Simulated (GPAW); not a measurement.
# Bi2SO2 (Pnnm): G0W0 with GPAW, start to end, part 2 of 2

Aim: the G0W0 gap of Bi2SO2 (Pnnm) on LDA, step by step.

GPAW 26.7.0; LDA and many-body steps on it, plane waves. Known limits of the many-body steps: not at the basis limit; no spin-orbit coupling; coarse k mesh.

So far. Step 2 (Ground state): The gap is indirect, with the least direct gap 0.34 eV higher. Step 3 (Empty states on the mesh, 4×1×4 mesh, 609 bands): On this mesh the gap is 0.740 eV.

**4. Screening and self-energy, 4×1×4 mesh, 278 bands, screening to 78 eV**

G0W0 replaces the xc potential by the self-energy, built once from these orbitals. Only a window of levels is corrected, while the sums run over the empty bands that the input names.

This step: G0W0 on LDA, plane waves, PAW.

File run.py:

```python
import json
import numpy as np
from gpaw.mpi import world
from gpaw.response.g0w0 import G0W0

gw = G0W0('full.gpw',
    filename='gw',
    kpts=[0, 6],
    bands=(46, 50),
    ecut=78,
    nbands=278,
    integrate_gamma='WS',
    ppa=True)
gw.calculate()
res = {mode: {k: v for k, v in r.items() if k != 'sigma_eskwn'}
       for mode, r in gw.all_results.items()}

if world.rank == 0:
    with open('result.json', 'w') as f:
        json.dump(res, f, default=lambda x: x.tolist())
```

Started as:

```bash
mpirun -n 4 gpaw python run.py
```

Numbers of over 12 decimals in the logs are rounded to 6 here.

Output:

```text
Using integrator: PointIntegrator
FrequencyGridDescriptor(from 0.000+0.000j to 0.000+27.211j eV, 2 points)
Nonperiodic BCs:  [False False False]
Using integrator: PointIntegrator
FrequencyGridDescriptor(from 0.000+0.000j to 0.000+27.211j eV, 2 points)
Nonperiodic BCs:  [False False False]
  ___  _ _ _
 |   || | | |
 | | || | | |
 |__ ||_____|
 |___|

BZ k-points: Symmetries present (total): 4

  [... matrices ...]
16 k-points: 4 x 1 x 4 Monkhorst-Pack grid + [1/8,0.000000,1/8]
9 k-points in the irreducible part of the Brillouin zone
       k-points in crystal coordinates                weights
   0:     0.00000000    0.00000000    0.00000000          1/16
   1:     0.00000000    0.00000000    0.25000000          2/16
   2:     0.00000000    0.00000000    0.50000000          1/16
   3:     0.25000000    0.00000000    0.00000000          2/16
   4:     0.25000000    0.00000000    0.25000000          4/16
   5:     0.25000000    0.00000000    0.50000000          2/16
   6:     0.50000000    0.00000000    0.00000000          1/16
   7:     0.50000000    0.00000000    0.25000000          2/16
   8:     0.50000000    0.00000000    0.50000000          1/16

Distributing spins, k-points and bands (1 x 2 x 4) over 4 processes
Number of blocks: 1

Quasi particle states:
k-points (IBZ indices): [0, 6]
Band range: (46, 50)
  [... matrices ...]
Computational parameters:
Plane wave cut-off: 78 eV
Number of bands: 278
Coulomb cutoff: None
Broadening: 0.1 eV

fxc modes: GW
Kernel: RPA
Using Godby-Needs plasmon-pole approximation:
  Fitting energy: i*E0, E0 = 1.000 Hartree
Summing all q:

Calculating screened Coulomb potential
No Coulomb truncation
FrequencyGridDescriptor(from 0.000+0.000j to 0.000+27.211j eV, 2 points)
Removing empty qpoint cache files...

Calculating chi0 body with:
    Ground state adapter containing:
    Number of spins: 1
    Number of kpoints: 16
    Number of irreducible kpoints: 9
    Number of completely occupied states: 48
    Number of partially occupied states: 48
    Occupied states memory: 29.53125 M / cpu

    Linear response parametrization:
    q_c: [0.0, 0.0, 0.0]
    Number of frequency points: 2
    Planewave cutoff: 78.0
    Number of bands: 278
    Number of planewaves: 281
    Broadening (eta): 1e-06
    comm.size: 4
    kncomm.size: 4
    blockcomm.size: 1

    Memory estimate of potentially large arrays:
        chi0_wGG: 2.409698 M / cpu
Integrating chi0 body.

Symmetries of q_c:
    Direct symmetries (Uq -> q): 4
    Indirect symmetries (TUq -> q): 0
In total 4 allowed symmetries.

  [... matrices ...]
9 groups of equivalent kpoints. 43.75% reduction.

Integral kind: response function
Integrating chi0 head and wings.

Symmetries of q_c:
    Direct symmetries (Uq -> q): 4
    Indirect symmetries (TUq -> q): 0
In total 4 allowed symmetries.

  [... matrices ...]
9 groups of equivalent kpoints. 43.75% reduction.

Integral kind: response function wings

Calculating chi0 body with:
    Ground state adapter containing:
    Number of spins: 1
    Number of kpoints: 16
    Number of irreducible kpoints: 9
    Number of completely occupied states: 48
    Number of partially occupied states: 48
    Occupied states memory: 29.53125 M / cpu

    Linear response parametrization:
[... the further q-points ...]

Results:
f:      Occupation numbers
eps:     KS-eigenvalues [eV]
vxc:     KS vxc [eV]
exx:     Exact exchange [eV]
sigma:   Self-energies [eV]
dsigma:  Self-energy derivatives
Z:       Renormalization factors
qp:      QP-energies [eV]

k-point 0 (0): (0.000, 0.000, 0.000)                GW
band       f     eps     vxc     exx   sigma  dsigma       Z      qp
                                                                   GW
  46   1.000   6.100 -15.502 -18.245   2.598  -0.292   0.774   5.988
  47   1.000   6.188 -15.338 -17.497   2.086  -0.278   0.783   6.131
  48   0.000   7.261 -14.569 -10.665  -3.077  -0.227   0.815   7.935
  49   0.000   7.890 -14.978 -10.774  -3.078  -0.231   0.812   8.804

k-point 1 (6): (0.500, 0.000, 0.000)                GW
band       f     eps     vxc     exx   sigma  dsigma       Z      qp
                                                                   GW
  46   1.000   6.521 -17.837 -19.726   2.265  -0.282   0.780   6.814
  47   1.000   6.521 -17.837 -19.726   2.265  -0.282   0.780   6.814
  48   0.000   9.268 -15.828 -11.791  -3.015  -0.250   0.800  10.087
  49   0.000   9.268 -15.828 -11.791  -3.015  -0.250   0.800  10.087
```

The job ended after 2.6 min (4 MPI ranks of AMD EPYC 9R14 (Zen 4), shared host; peak memory 2.8 GiB; 10 min of CPU time).

Numbers from this step:

* G0W0 gap on the points computed: 1.121 eV
* least direct G0W0 gap on the computed points: 1.804 eV
* Z at the valence top: 0.7800
* Z at the conduction bottom: 0.8152
* starting gap on the mesh: 0.7403 eV
* k of the valence top: 0.5, 0, 0
* k of the conduction bottom: 0, 0, 0

The gap on the mesh goes from 0.74 eV to 1.12 eV, a correction of +0.38 eV.

Limits: finite bands, cutoff and mesh; model gap, bands may invert with spin-orbit coupling; no spin-orbit coupling; coarse k mesh. v1 is the top filled band, c1 the lowest empty one. The levels before and after the correction (eV, zero at the valence-band top of each column):

|  | conduction bottom | valence top |
| --- | --- | --- |
| Kohn-Sham | 0.74 | 0.00 |
| G0W0 | 1.12 | 0.00 |

|  | level | energy (eV) |
| --- | --- | --- |
| Kohn-Sham | Γ v2 | -0.421 |
| Kohn-Sham | Γ v1 | -0.333 |
| Kohn-Sham | Γ c1 | 0.740 |
| Kohn-Sham | Γ c2 | 1.369 |
| Kohn-Sham | (0.5 0 0) v2-v1 | 0.000 |
| Kohn-Sham | (0.5 0 0) c1-c2 | 2.747 |
| G0W0 | Γ v2 | -0.826 |
| G0W0 | Γ v1 | -0.683 |
| G0W0 | Γ c1 | 1.121 |
| G0W0 | Γ c2 | 1.990 |
| G0W0 | (0.5 0 0) v2-v1 | 0.000 |
| G0W0 | (0.5 0 0) c1-c2 | 3.273 |

**5. Where the time went**

Times are wall times on 4 MPI ranks of AMD EPYC 9R14 (Zen 4), shared host, good to a factor of about two.

| step | time | share | memory (GiB) |
| --- | --- | --- | --- |
| ground state | 1.7 min | 18 % | 1.2 |
| empty states on the mesh | 5.2 min | 55 % | 12 |
| screening and self-energy | 2.6 min | 27 % | 2.8 |

**6. Outcome**

```yaml
lda_gap: 0.74 eV, indirect
g0w0_gap_on_the_mesh: 1.12 eV
gw_settings: 4×1×4 mesh, 278 bands, screening to 78 eV, Godby-Needs plasmon pole
known_limits: not at the basis limit; no spin-orbit coupling; coarse k mesh
```

What this shows: G0W0 moves the gap on the mesh from 0.74 eV to 1.12 eV (+0.38 eV), with Z of 0.78 and 0.82 at the edges. Only 2 of the mesh's irreducible points were corrected, so a valley elsewhere could overtake. The dearest step here is «empty states on the mesh». Bands and cutoff are finite, so the gap is not at the basis limit. The miss can reach some tenths of an eV and take either sign; the mesh is an error of its own. These stock PAW sets were not made for GW. In the G0W0 run levels were corrected at 2 k points alone, so a gap called «on the mesh» is the least over those, and an edge elsewhere would be missed. The 4×1×4 mesh is coarse for this cell, which bears on the long-range parts of exchange and screening. Where an edge is built on 6p states of lead, bismuth or thallium, scalar-relativistic gaps usually stand too wide, by a few tenths to over one eV. The many-body steps are scalar-relativistic: spin-orbit coupling is not in them.

[Paths, hosts, dates, memory and timing lines, banners, echoed tables and standing remarks are left out of the program output.]

[Logs are printed without paths, hosts, clocks, repeated set-up lines and the standing remarks that a program may print on its own settings, such as how far it seeks lower states.]

[Runs of the session that timed out or met a known fault of the program may be left out.]

[Hosts, paths, dates, database ids (printed as entryN), source tags and the programs' standing remarks are cut or masked in the printed files.]
